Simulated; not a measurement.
# Charge state +1 of Be_K in KCl (Fm-3m)

One charge state (+1) of a substitutional impurity in KCl (Fm-3m), run in a cell of 64 host atoms with 1 K taken out and 1 Be put in.

Calculated with an electronic-structure code; plane-wave PAW DFT, PBE; relaxation and single points of a defect supercell at fixed charge in a uniform background.

**1. Starting point**

The cell holds 64 atoms: 31 K, 32 Cl and 1 Be. Cell: a = 12.757 Å, b = 12.757 Å, c = 12.757 Å, α = 90.0°, β = 90.0°, γ = 90.0°. It derives from KCl (space group Fm-3m). Nearest the centre at fractional (0.500, 0.500, 0.500): Be57 at 0.00 Å, Cl63 at 3.19 Å, Cl62 at 3.19 Å, Cl61 at 3.19 Å, Cl31 at 3.19 Å, Cl46 at 3.19 Å, Cl53 at 3.19 Å, K58 at 4.51 Å. The cell carries charge +1.

As a file:

```xyz
64
Lattice="12.7571 0.0000 0.0000 0.0000 12.7571 0.0000 0.0000 0.0000 12.7571" Properties=species:S:1:pos:R:3 pbc="T T T"
K     0.0000    0.0000    0.0000
K     0.0000    3.1893    3.1893
K     3.1893    0.0000    3.1893
K     3.1893    3.1893    0.0000
Cl    0.0000    0.0000    3.1893
Cl    0.0000    3.1893    0.0000
Cl    3.1893    0.0000    0.0000
Cl    3.1893    3.1893    3.1893
K     0.0000    0.0000    6.3786
K     0.0000    3.1893    9.5679
K     3.1893    0.0000    9.5679
K     3.1893    3.1893    6.3786
Cl    0.0000    0.0000    9.5679
Cl    0.0000    3.1893    6.3786
Cl    3.1893    0.0000    6.3786
Cl    3.1893    3.1893    9.5679
K     0.0000    6.3786    0.0000
K     0.0000    9.5679    3.1893
K     3.1893    6.3786    3.1893
K     3.1893    9.5679    0.0000
Cl    0.0000    6.3786    3.1893
Cl    0.0000    9.5679    0.0000
Cl    3.1893    6.3786    0.0000
Cl    3.1893    9.5679    3.1893
K     0.0000    6.3786    6.3786
K     0.0000    9.5679    9.5679
K     3.1893    6.3786    9.5679
K     3.1893    9.5679    6.3786
Cl    0.0000    6.3786    9.5679
Cl    0.0000    9.5679    6.3786
Cl    3.1893    6.3786    6.3786
Cl    3.1893    9.5679    9.5679
K     6.3786    0.0000    0.0000
K     6.3786    3.1893    3.1893
K     9.5679    0.0000    3.1893
K     9.5679    3.1893    0.0000
Cl    6.3786    0.0000    3.1893
Cl    6.3786    3.1893    0.0000
Cl    9.5679    0.0000    0.0000
Cl    9.5679    3.1893    3.1893
K     6.3786    0.0000    6.3786
K     6.3786    3.1893    9.5679
K     9.5679    0.0000    9.5679
K     9.5679    3.1893    6.3786
Cl    6.3786    0.0000    9.5679
Cl    6.3786    3.1893    6.3786
Cl    9.5679    0.0000    6.3786
Cl    9.5679    3.1893    9.5679
K     6.3786    6.3786    0.0000
K     6.3786    9.5679    3.1893
K     9.5679    6.3786    3.1893
K     9.5679    9.5679    0.0000
Cl    6.3786    6.3786    3.1893
Cl    6.3786    9.5679    0.0000
Cl    9.5679    6.3786    0.0000
Cl    9.5679    9.5679    3.1893
Be    6.3786    6.3786    6.3786
K     6.3786    9.5679    9.5679
K     9.5679    6.3786    9.5679
K     9.5679    9.5679    6.3786
Cl    6.3786    6.3786    9.5679
Cl    6.3786    9.5679    6.3786
Cl    9.5679    6.3786    6.3786
Cl    9.5679    9.5679    9.5679
```

Known beforehand: the electronic dielectric constant, 2.28, and the static one, 5.57, from a response run on this crystal (DFPT, PBE) at that run's own cell.

The cell's shortest repeat is 12.8 Å.

**2. Relaxation, PBE**

Random displacements of about 0.03 Å break the site symmetry at the start, so that the relaxation can reach a distorted minimum if there is one. Forces are taken at the zone centre alone. The cell holds 1 electron fewer than the neutral one, with a uniform background that keeps it neutral on the whole.

Contents of qp1.relax_smeared/input.yaml:

```yaml
crystal:
  lattice:
    - [6.37857113, 0.0, 0.0]
    - [0.0, 6.37857113, 0.0]
    - [0.0, 0.0, 6.37857113]
  atoms:
    - { symbol: K, position: [0.0, 0.0, 0.0] }
    - { symbol: K, position: [0.0, 0.5, 0.5] }
    - { symbol: K, position: [0.5, 0.0, 0.5] }
    - { symbol: K, position: [0.5, 0.5, 0.0] }
    - { symbol: Cl, position: [0.0, 0.0, 0.5] }
    - { symbol: Cl, position: [0.0, 0.5, 0.0] }
    - { symbol: Cl, position: [0.5, 0.0, 0.0] }
    - { symbol: Cl, position: [0.5, 0.5, 0.5] }
  supercell: [2, 2, 2]
  defects: [{ substitution: { at: 56, symbol: Be } }]
total_charge: 1
basis:
  ecutwfc: 420
  xc_grid: 2
hamiltonian:
  xc: pbe
  pseudopotentials: { kind: paw, paw: { folder: soft_1 } }
kpoints:
  mp_grid: { grid: [1, 1, 1] }
scf:
  occupations: { method: fermi_dirac, width: 0.01 }
  max_iter: 80
output:
  forces: true
  charged_corrections: { epsilon: 2.28, static_epsilon: 5.57 }
relax:
  f_tol: 0.008
  max_steps: 80
  random_displacement: { amplitude: 0.03, seed: 5 }
checkpoint:
  write: "../qp1.relax_smeared.run"
  compress: false
  write_wavefunctions: true
  write_every: 100000
```

Command:

```sh
dft run input.yaml --threads 4 --pin off --max-ram 7536MiB --backend cpu --events-out ev --progress --plain --runs-dir out
```

Numbers of over 12 decimals in the logs are rounded to 6 here.

What it wrote:

```text
[... repeated set-up lines and file paths are left out, and long positions are rounded to six places ...]
Engine: dft, aarch64-unknown-linux-gnu
Pseudopotentials: kind: paw
Pseudopotential: K, paw, valence charge 9, recommended cutoff 420 eV (normal), soft_1/K.paw
Pseudopotential: Cl, paw, valence charge 7, recommended cutoff 420 eV (normal), soft_1/Cl.paw
Pseudopotential: Be, paw, valence charge 2, recommended cutoff 420 eV (normal), soft_1/Be.paw
Functional definition: PBE
  parameter kappa = 0.804
  parameter beta = 0.066725
  exchange = pbe_x(kappa = kappa, mu = beta*pi^2/3)
  correlation = pbe_c(beta = beta)
Crystal: 64 atoms, lattice volume = 2076.157 Å³
Basis set: ecut = 420 eV, 40651 PW (Γ), exchange–correlation on 180×180×180 points (8 copies of the dense FFT grid, shifted against one another)
Bands: 316, of which v1, the nominal top of the filled ones, is band 252 counted from 1 (251 counted from 0)
Symmetry: 1 space group operations
k-points: 1
Non-local potential: K, projectors of the file, l = 0: 3, l = 1: 2, l = 2: 2
Non-local potential: Cl, projectors of the file, l = 0: 2, l = 1: 2, l = 2: 1
Non-local potential: Be, projectors of the file, l = 0: 2, l = 1: 2, l = 2: 1
PAW form: soft (Blöchl's): semilocal exchange-correlation on the pseudo side does not see the compensation charge
PAW one-centre angular grid: K, 110 points (default); XC on 64 Gauss nodes
PAW one-centre angular grid: Cl, 110 points (default); XC on 64 Gauss nodes
PAW one-centre angular grid: Be, 110 points (default); XC on 64 Gauss nodes
Initial density: superposition of atomic densities (chi_scale 0.1, normalization cell, long waves kept (reshape's long-wave potential 0.23 eV rms))
Initial wavefunctions: pseudopotential atomic-orbital guess
Functional: x = pbe(κ = 0.804, μ = 0.219515), c = pbe(β = 0.066725)
SCF iter   1: F=—  HF=-82462.027122 eV  |F-HF|=—  |Δ(HF+E_count)|=         —  Δρ=4.53e-2  dr2=7.82e1  ethr=3.10e-3  ⟨swp⟩=7.0  Hψ=1322  notcnv=0  defer=19
preconditioner: auto → Resta (q_TF=auto, 2.155 Å⁻¹)  ε∞=2.5  [insulator: Δε(μ)=3.037 eV  Ē_g=14.072 eV  σ=0.010 eV  W_gap=1.00  n_scr=364 (ndim 8)  ℏωp=17.1 eV  f_vac=0.000  D(μ)=0.00/eV (n_scr^D=0)  ε∞_Penn≈2.5]
SCF iter   2: F=—  HF=-82433.474514 eV  |F-HF|=—  |Δ(HF+E_count)|=    2.86e1  Δρ=1.40e-2  dr2=1.04e1  ethr=3.10e-3  ⟨swp⟩=5.0  Hψ=632  notcnv=0  defer=59
SCF iter   3: F=—  HF=-82429.715859 eV  |F-HF|=—  |Δ(HF+E_count)|=    3.76e0  Δρ=5.74e-3  dr2=1.04e0  ethr=2.06e-3  ⟨swp⟩=4.0  Hψ=566  notcnv=0  defer=59
SCF iter   4: F=—  HF=-82429.729010 eV  |F-HF|=—  |Δ(HF+E_count)|=   1.32e-2  Δρ=1.53e-3  dr2=8.85e-2  ethr=2.06e-4  ⟨swp⟩=3.0  Hψ=468  notcnv=0  defer=60
SCF iter   5: F=—  HF=-82429.775508 eV  |F-HF|=—  |Δ(HF+E_count)|=   4.65e-2  Δρ=4.74e-4  dr2=9.82e-3  ethr=1.76e-5  ⟨swp⟩=4.0  Hψ=486  notcnv=0  defer=60
SCF iter   6: F=—  HF=-82429.782870 eV  |F-HF|=—  |Δ(HF+E_count)|=   7.36e-3  Δρ=1.34e-4  dr2=6.10e-4  ethr=1.95e-6  ⟨swp⟩=3.0  Hψ=360  notcnv=0  defer=60
SCF iter   7: F=—  HF=-82429.784017 eV  |F-HF|=—  |Δ(HF+E_count)|=   1.15e-3  Δρ=4.03e-5  dr2=3.33e-5  ethr=1.21e-7  ⟨swp⟩=2.0  Hψ=481  notcnv=0  defer=60
SCF iter   8: F=—  HF=-82429.784050 eV  |F-HF|=—  |Δ(HF+E_count)|=   3.32e-5  Δρ=1.18e-5  dr2=3.08e-6  ethr=6.60e-9  ⟨swp⟩=2.0  Hψ=505  notcnv=0  defer=60
SCF iter   9: F=-82429.784052 eV  HF=-82429.784052 eV  |F-HF|=5.89e-8  |Δ(HF+E_count)|=   2.11e-6  Δρ=2.12e-6  dr2=1.42e-7  ethr=3.17e-10  ⟨swp⟩=4.0  Hψ=1045  notcnv=0
SCF 1 converged in 9 iterations: F = -82429.784052 eV  dr2 = 1.42e-7
  greatest PAW one-centre occupation: 0.987 electrons in one spin orbital (limit 2), on the K atom at site 49 (counted from 0), in its partial waves of l = 0
relax step   1: F+E_penalty+E_count = -82429.78405205 eV  Δ(F+E_penalty+E_count) = +0.000e0 eV  max|allowed force component| = 1.155e0 eV/Å  Δτ_max = 0.0000 Å  (9 SCF iters, dr2 threshold 1.60e-6 eV, accepted)
[... the SCF cycles and remarks between the steps are left out from here to the last step ...]
relax step   2: F+E_penalty+E_count = -82431.11925328 eV  Δ(F+E_penalty+E_count) = -1.335e0 eV  max|allowed force component| = 1.109e0 eV/Å  Δτ_max = 0.1972 Å  (5 SCF iters, dr2 threshold 8.34e-5 eV, accepted)
relax step   3: F+E_penalty+E_count = -82432.17456969 eV  Δ(F+E_penalty+E_count) = -1.055e0 eV  max|allowed force component| = 1.097e0 eV/Å  Δτ_max = 0.1950 Å  (5 SCF iters, dr2 threshold 7.69e-5 eV, accepted)
relax step   4: F+E_penalty+E_count = -82433.01268797 eV  Δ(F+E_penalty+E_count) = -8.381e-1 eV  max|allowed force component| = 1.019e0 eV/Å  Δτ_max = 0.1950 Å  (4 SCF iters, dr2 threshold 1.00e-4 eV, accepted)
relax step   5: F+E_penalty+E_count = -82433.62017012 eV  Δ(F+E_penalty+E_count) = -6.075e-1 eV  max|allowed force component| = 5.834e-1 eV/Å  Δτ_max = 0.1950 Å  (5 SCF iters, dr2 threshold 1.00e-4 eV, accepted)
relax step   6: F+E_penalty+E_count = -82433.87551087 eV  Δ(F+E_penalty+E_count) = -2.553e-1 eV  max|allowed force component| = 4.328e-1 eV/Å  Δτ_max = 0.1460 Å  (5 SCF iters, dr2 threshold 1.00e-4 eV, accepted)
relax step   7: F+E_penalty+E_count = -82434.20304117 eV  Δ(F+E_penalty+E_count) = -3.275e-1 eV  max|allowed force component| = 5.363e-1 eV/Å  Δτ_max = 0.1953 Å  (5 SCF iters, dr2 threshold 6.14e-5 eV, accepted)
relax step   8: F+E_penalty+E_count = -82434.52919021 eV  Δ(F+E_penalty+E_count) = -3.261e-1 eV  max|allowed force component| = 5.017e-1 eV/Å  Δτ_max = 0.1990 Å  (5 SCF iters, dr2 threshold 1.00e-4 eV, accepted)
relax step   9: F+E_penalty+E_count = -82434.70485415 eV  Δ(F+E_penalty+E_count) = -1.757e-1 eV  max|allowed force component| = 3.295e-1 eV/Å  Δτ_max = 0.1597 Å  (5 SCF iters, dr2 threshold 1.00e-4 eV, accepted)
relax step  10: F+E_penalty+E_count = -82434.86602936 eV  Δ(F+E_penalty+E_count) = -1.612e-1 eV  max|allowed force component| = 1.454e-1 eV/Å  Δτ_max = 0.2000 Å  (5 SCF iters, dr2 threshold 4.68e-5 eV, accepted)
relax step  11: F+E_penalty+E_count = -82434.91449798 eV  Δ(F+E_penalty+E_count) = -4.847e-2 eV  max|allowed force component| = 1.043e-1 eV/Å  Δτ_max = 0.2000 Å  (6 SCF iters, dr2 threshold 4.12e-6 eV, accepted)
relax step  12: F+E_penalty+E_count = -82434.91067022 eV  Δ(F+E_penalty+E_count) = +3.828e-3 eV  max|allowed force component| = 9.020e-2 eV/Å  Δτ_max = 0.1025 Å  (6 SCF iters, dr2 threshold 2.12e-6 eV, rejected (line search))
relax step  13: F+E_penalty+E_count = -82434.92463504 eV  Δ(F+E_penalty+E_count) = -1.014e-2 eV  max|allowed force component| = 3.167e-2 eV/Å  Δτ_max = 0.0499 Å  (7 SCF iters, accepted)
SCF iter   1: F=—  HF=-82434.924479 eV  |F-HF|=—  |Δ(HF+E_count)|=         —  Δρ=1.91e-4  dr2=9.66e-4  ethr=3.85e-6  ⟨swp⟩=6.0  Hψ=855  notcnv=0  defer=57
SCF iter   2: F=—  HF=-82434.924170 eV  |F-HF|=—  |Δ(HF+E_count)|=   3.09e-4  Δρ=7.14e-5  dr2=1.07e-4  ethr=1.92e-7  ⟨swp⟩=2.0  Hψ=487  notcnv=0  defer=57
SCF iter   3: F=—  HF=-82434.924155 eV  |F-HF|=—  |Δ(HF+E_count)|=   1.47e-5  Δρ=2.06e-5  dr2=8.50e-6  ethr=2.12e-8  ⟨swp⟩=2.0  Hψ=478  notcnv=0  defer=57
SCF iter   4: F=—  HF=-82434.924982 eV  |F-HF|=—  |Δ(HF+E_count)|=   8.27e-4  Δρ=8.78e-6  dr2=1.57e-6  ethr=1.69e-9  ⟨swp⟩=3.0  Hψ=516  notcnv=0  defer=57
SCF iter   5: F=—  HF=-82434.924983 eV  |F-HF|=—  |Δ(HF+E_count)|=   9.72e-7  Δρ=3.39e-6  dr2=2.21e-7  ethr=3.12e-10  ⟨swp⟩=2.0  Hψ=464  notcnv=0  defer=57
SCF iter   6: F=-82434.924983 eV  HF=-82434.924983 eV  |F-HF|=3.58e-9  |Δ(HF+E_count)|=   3.05e-7  Δρ=8.93e-7  dr2=2.63e-8  ethr=1.83e-11  ⟨swp⟩=4.0  Hψ=1043  notcnv=0
SCF 14 converged in 6 iterations: F = -82434.924983 eV  dr2 = 2.63e-8
relax step  14: F+E_penalty+E_count = -82434.92498311 eV  Δ(F+E_penalty+E_count) = -3.481e-4 eV  max|allowed force component| = 7.411e-3 eV/Å  Δτ_max = 0.0081 Å  (6 SCF iters, accepted)
NSCF: frozen V_eff on 1 k-points
the band table was solved once a step of the walk had ended and its energy, with any forces and stress, was formed, with the checks that follow a solve (1360 applications of the Hamiltonian). They found nothing against the state; [...]
SCF converged after 6 iterations
Free energy (F): -82434.924983 eV
Harris-Foulkes:  -82434.924983 eV  (|F-HF|=3.58e-9)
Internal energy: -82434.924983 eV  (E = F + TS)
E sigma→0 (E₀):  -82434.924983 eV
Fermi energy:    3.080497 eV
--- Per-component energies (eV) ---
  E_band       = -4300.273995
  E_kinetic    = 12819.036786
  E_local      = -26987.910036  (includes V_loc(G=0)·N_el)
  E_nonlocal   = 1392.901825
  E_hartree    = 9189.979633
  E_xc         = -7677.082339
  E_vxc        = -8899.470300  (∫ρ·V_xc dr)
  E_paw        = -45396.648360  (= ΣΔE_a)
  E_vpaw       = -1004.794892  (= ΣTr[D̂ρ^β])
  E_aug_tail   = 0.003271  (compensation charges beyond the density's cutoff)
  E_ewald      = -25775.205763
  E_smearing   = -0.000000  (= −TS)
  E_closure    = -0.000000  (closes the sum)
  E_deformation_potential = 9.397845  (in the stress; not in F)
  Σ components = -82434.924983   (vs F -82434.924983, Δ=0.00e0)
--- Forces (eV/Å), atoms counted from 1 ---
  atom   1  K      0.00012328     0.00007962     0.00001347
  atom   2  K     -0.00024242     0.00163968     0.00132175
  [... 9 atoms left out ...]
  atom  12  K      0.00083193     0.00034454     0.00066700
  [... 18 atoms left out ...]
  atom  31  Cl     0.00360687     0.00035701     0.00159074
  [... 2 atoms left out ...]
  atom  34  K      0.00129528     0.00103992    -0.00067762
  [... 7 atoms left out ...]
  atom  42  K     -0.00065667    -0.00024779    -0.00087962
  [... 3 atoms left out ...]
  atom  46  Cl    -0.00328205     0.00507864     0.00335648
  [... 6 atoms left out ...]
  atom  53  Cl    -0.00154846     0.00003152    -0.00241902
  [... 3 atoms left out ...]
  atom  57  Be    -0.00149876     0.00064319     0.00320047
  [... 3 atoms left out ...]
  atom  61  Cl    -0.00099696     0.00068711    -0.00682229
  atom  62  Cl    -0.00416088    -0.00741110     0.00456356
  atom  63  Cl     0.00253396     0.00006017     0.00176285
  [... 1 atom left out ...]
  max |Σ_I F_I| component: 2.17e-5 eV/Å
--- Charged-cell corrections in eV (Makov–Payne, q = +1.000 e, ε = 5.570) ---
  F (periodic)     = -82434.924983  (uncorrected; the corrections below are reported, never added to it)
  E_corr1          = +0.287487  (monopole, q²α_M/2εL)
  F Makov-Payne    = -82434.637496  (F + E_corr1; no measured alignment; for a localised charge, not one spread in a band: unchecked)
  no potential alignment in this run, which stands beside a crystal: run the host's input off dft write-host-input, and read the two finished runs by dft place-levels (neither reads a slab, a wire or a sheet, whose cell leaves a vacuum)
--- Band table (eV) ---
  k-point 0: bands = ["-27.4117", "-26.9805", "-26.9800", "-26.9789", [... 308 left out ...] "8.8648", "8.8746", "8.9559", "8.9812"]
--- Relaxed structure (14 steps of the walk, 13 accepted, 0 SCFs on fresh bases) ---
  F+E_penalty+E_count = -82434.92498311 eV   max|allowed force component| = 7.411e-3 eV/Å
  atoms:
    - { symbol: K, position: [-0.000653, 2.7547228449112314e-5, 0.000488] }
    - { symbol: K, position: [0.001478, 0.250835, 0.249644] }
    [... 9 atoms left out ...]
    - { symbol: K, position: [0.250829, 0.249104, 0.502403] }
    [... 18 atoms left out ...]
    - { symbol: Cl, position: [0.282166, 0.500047, 0.524331] }
    [... 2 atoms left out ...]
    - { symbol: K, position: [0.502145, 0.260311, 0.241024] }
    [... 7 atoms left out ...]
    - { symbol: K, position: [0.497434, 0.249130, 0.749032] }
    [... 3 atoms left out ...]
    - { symbol: Cl, position: [0.496715, 0.357828, 0.503215] }
    [... 6 atoms left out ...]
    - { symbol: Cl, position: [0.502333, 0.500013, 0.224368] }
    [... 3 atoms left out ...]
    - { symbol: Be, position: [0.443857, 0.500086, 0.556027] }
    [... 3 atoms left out ...]
    - { symbol: Cl, position: [0.475487, 0.500038, 0.717795] }
    - { symbol: Cl, position: [0.496668, 0.642447, 0.503256] }
    - { symbol: Cl, position: [0.775494, 0.500012, 0.497497] }
    [... 1 atom left out ...]
```

The job ended after 3.1 min (4 threads of Arm Neoverse V1, shared host; peak memory 2.2 GiB).

Relaxation path:

| step | energy less that of the first step (eV) | largest force component (eV/Å) |
| --- | --- | --- |
| 1 | 0.0000 | 1.1548 |
| 2 | -1.3352 | 1.1093 |
| 3 | -2.3905 | 1.0967 |
| 4 | -3.2286 | 1.0191 |
| 5 | -3.8361 | 0.5834 |
| 6 | -4.0915 | 0.4328 |
| 7 | -4.4190 | 0.5363 |
| 8 | -4.7451 | 0.5017 |
| 9 | -4.9208 | 0.3295 |
| 10 | -5.0820 | 0.1454 |
| 11 | -5.1304 | 0.1043 |
| 12 | -5.1266 | 0.0902 |
| 13 | -5.1406 | 0.0317 |
| 14 | -5.1409 | 0.0074 |

Relaxation step 12 was tried and not accepted.

The atoms that moved most (Å, from the sites as typed, ahead of the random displacement, the mean shift of all atoms taken out):

| atom | dx | dy | dz | length |
| --- | --- | --- | --- | --- |
| Cl46 | -0.043 | 1.375 | 0.044 | 1.377 |
| Cl62 | -0.044 | -1.372 | 0.045 | 1.374 |
| Be57 | -0.717 | 0.001 | 0.718 | 1.015 |
| Cl31 | 0.409 | 0.000 | 0.313 | 0.515 |
| Cl61 | -0.314 | 0.000 | -0.408 | 0.515 |
| Cl63 | 0.324 | 0.000 | -0.029 | 0.325 |
| Cl53 | 0.029 | 0.000 | -0.324 | 0.325 |
| K27 | -0.206 | 0.000 | 0.206 | 0.292 |

The largest force component ends at 0.0074 eV/Å, within the tolerance of 0.008 eV/Å. The energy fell by 5.14 eV, counted from the randomly displaced start.

Neighbours of Be57 at the end:

| atom | distance (Å) |
| --- | --- |
| Cl46 | 2.050 |
| Cl62 | 2.051 |
| Cl31 | 2.102 |
| Cl61 | 2.103 |
| K27 | 3.787 |
| K58 | 4.095 |
| K28 | 4.095 |
| K42 | 4.096 |
| K12 | 4.097 |

[end of part 1 of 2]

[Logs are printed without paths, hosts, clocks, repeated set-up lines and the standing remarks that a program may print on its own settings, such as how far it seeks lower states.]

[Hosts, paths, dates, database ids (printed as entryN), source tags and the programs' standing remarks are cut or masked in the printed files.]

[A defect's name tells the site on which it was built; relaxed atoms can leave that site.]

[For some hosts the program warned that the k-mesh of the response run may be too coarse for force constants and the static dielectric constant; such warnings are not shown here.]
